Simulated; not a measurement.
# MnSe in P4/nmm, not its usual structure: checking a spin model with pencil and paper

Given the computed couplings of MnSe in P4/nmm, not its usual structure, work out by hand what they imply, and check the program's own numbers.

Method: PBEsol with U = 4 eV on Mn d; plane-wave spin-polarised DFT, collinear, PAW, exchange couplings from one run's states; PAW set soft_1.

In doubt: warnings of the run leave room for a lower electronic state (in some of the runs), so energies may not be the lowest and differences between runs may mislead; couplings from runs with rigid moments are approximate, which bears on exchange couplings and what follows from them.

## 1. The structure

Symmetry: P4/nmm, No. 129, tetragonal system. The conventional cell has a = 3.613 Å, b = 3.613 Å, c = 6.246 Å, α = 90.00°, β = 90.00°, γ = 90.00°. Mn has 4 Se at 2.39 Å and 4 Mn at 2.55 Å nearest. Se has 4 Mn at 2.39 Å nearest. Farther neighbours and most contacts between anions are not listed.

## 2. What the run gave

input.yaml reads:

```yaml
crystal:
  lattice:
    - [3.613289, 0.0, 0.0]
    - [0.0, 3.613289, 0.0]
    - [0.0, 0.0, 6.246356]
  atoms:
    - { symbol: Mn, position: [0.0, 0.0, 0.0], spin: 3.8 }
    - { symbol: Mn, position: [0.5, 0.5, 0.0], spin: -3.8 }
    - { symbol: Se, position: [0.5, 0.0, 0.750317] }
    - { symbol: Se, position: [0.0, 0.5, 0.249683] }
magnetization:
  spin_polarized: true
kpoints:
  mp_grid: { grid: [8, 8, 6] }
  band_path:
    path:
      - [0.0, 0.0, 0.0]
      - [0.0, 0.5, 0.0]
      - [0.5, 0.5, 0.0]
      - [0.0, 0.0, 0.0]
      - [0.0, 0.0, 0.5]
      - [0.0, 0.5, 0.5]
      - [0.5, 0.5, 0.5]
    npoints: 11
hamiltonian:
  xc: pbesol
  hubbard:
    sites: [{ species: Mn, l: d, u_eff: 4.0, starting_ns: occupation_matrices }]
  pseudopotentials: { kind: paw, paw: { folder: soft_1 }, xc_functional: pbe }
scf:
  occupations: { method: fermi_dirac, width: 0.05 }
  lower_state_search: "off"
output:
  write_bands: true
  eigenstates:
    nscf_kmesh: { grid: [8, 8, 6] }
    top_band: c62
    exchange_couplings: { magnetic: [{ species: Mn }] }
checkpoint:
  read: ground.run
```

Run with:

```bash
$ dft run input.yaml --threads 4 --pin off --max-ram 8192MiB --backend cpu --events-out ev --progress --plain --runs-dir out
```

Numbers of over 12 decimals in the logs are rounded to 6 here.

The log of the run:

```text
[...]
k-point 1 ↑: bands = [... 27 lower, 7.3442, 8.5779, 9.4183, 9.4183, 11.3681, 11.5576, 12.2206, 12.7132, ... 7 higher]
  k-point 2 ↑: bands = [... 27 lower, 7.3971, 7.9803, 9.3686, 9.3686, 11.5115, 11.6402, 12.2207, 13.2571, ... 7 higher]
  k-point 59 ↓: bands = [... 27 lower, 6.3593, 6.6880, 6.6880, 6.7542, 11.0072, 11.0072, 12.1518, 12.1832, ... 7 higher]
Occupation matrices written to <dir>
[key lines of the parts left out:]
SCF converged after 14 iterations
Magnetization: 0.0000 μB (31.0000 up, 31.0000 down)
Free energy (F): -18583.146650 eV
Fermi energy:    10.111895 eV
```

The job ended after 11 min (4 threads of Arm Neoverse V1, shared host; peak memory 2.3 GiB).

This run about the antiferromagnetic state, at constrained moments, gave the couplings below. The convention is E = −Σ J_ij e_i·e_j over ordered pairs of unit vectors, so every pair counts twice and J > 0 favours parallel moments. The Mn atoms that carry the moments see the same couplings, so one of them stands for all; s is +1 for neighbours whose moment is parallel in this state and −1 for opposed ones.

```tsv
distance (Å)	neighbours z	s	J (meV)
2.55	4	-1	-75.9
3.61	4	+1	-32.1
5.11	4	+1	0.258
5.71	8	-1	-1.44
```

Shells beyond 5.71 Å are left out: from this cut on the running sum stays, over the next shells, within 2.5 % of the sum out to 11.4 Å, so closeness to the program's value is partly built in; the exercise shows the formula.

## 3. Mean-field temperature

Replace the neighbours of one spin by their thermal mean, ⟨e_j⟩ = s_j m ẑ. Since each pair enters the energy twice, the spin feels E = −h e_z with h = 2 J₀ m and J₀ = Σ z s J. A classical unit vector in this field has m = L(h/k_BT), and the Langevin function starts as L(x) ≈ x/3. A solution with m ≠ 0 first appears where 2 J₀/(3 k_BT) = 1.

| distance (Å) | z × s × J | term (meV) | running J₀ (meV) | 2 J₀/3k_B (K) |
| --- | --- | --- | --- | --- |
| 2.55 | 4 × (-1) × (-75.9) | 304 | 304 | 2349 |
| 3.61 | 4 × (+1) × (-32.1) | -128 | 175 | 1355 |
| 5.11 | 4 × (+1) × (0.258) | 1.03 | 176 | 1363 |
| 5.71 | 8 × (-1) × (-1.44) | 11.5 | 188 | 1453 |

With k_B = 0.08617 meV/K: T = 2 × 187.8 / (3 × 0.08617) = 1453 K. The program, summing all shells, gives 1460 K.

## 4. A check against total energies

The energy of a collinear order is −Σ z s J a spin, with the signs s of that order. Summed by program over every pair out to 11.4 Å, against the free energies of self-consistent runs at a smearing of 0.05 eV (meV a magnetic atom, above «antiferro +−»; q in fractions of the reciprocal vectors of the smallest cell):

| typed order | from the couplings | self-consistent | largest moment (μB) |
| --- | --- | --- | --- |
| antiferro q=(0,0,1/2) +−−+ | 1.53 | 1.39 | 3.79 |
| antiferro q=(1/2,1/2,1/2) +−+− | 55.3 | 204 | 3.84 |
| antiferro q=(0,1/2,0) +−+− | 186 | 275 | 3.86 |
| ferro ++ | 632 | 725 | 3.74 |

## 5. Results

```json
{
 "J₀ from the table": "188 meV",
 "mean-field temperature by hand": "1453 K",
 "mean-field temperature of the program": "1460 K"
}
```

The table gives J₀ = 188 meV and a mean-field temperature of 1453 K, 0.53 % from the program's value. Summed by distance, the neighbours at 2.55 Å support the order most, with 304 meV. The negative terms, 1 of 4, work against the order and lower J₀ by 128 meV together. The couplings miss the energies of the other orders by up to 73 %; leaving out the last 1 Å of pairs moves the sums by up to 0.498 meV. Fluctuations lower the estimate: 353 K by Tyablikov, against 1460 K in mean field.

To bear in mind: In sibling runs with other settings (the kind of rotation, the Hubbard U and strain; 12 of 12 at rigid moments) the mean-field temperature, where this order stays the lowest by its couplings, runs from 1452 to 1987 K; it is not, or not firmly, in 1 (U = 0). This exercise is set only for crystals whose listed pairs give the program's mean-field value within 4 %, so that agreement is no test of the method. Temperatures are for classical spins of fixed length. The cell is a computed entry of a database, at its computed volume; whether it is the phase that this substance takes at low temperature was not checked, so the results belong to this structure alone. Left out of this account: 1 Monte Carlo run that failed a check (kept pairs that miss the full mean field or do not join the spins in all directions, a cold end out of equilibrium, or a doubtful anisotropy). The program's own search for lower states was off in the run that this rests on.

[Logs and program files are shortened in this print: banners, set-up blocks, solver, clock and traceback lines can be left out without a mark of their own.]

[Logs are printed without paths, hosts, clocks, repeated set-up lines and the standing remarks that a program may print on its own settings, such as how far it seeks lower states.]

[Hosts, paths, dates, database ids (printed as entryN), source tags and the programs' standing remarks are cut or masked in the printed files.]

[Where a cell is said to come from a database of computed structures, the database is the Materials Project.]
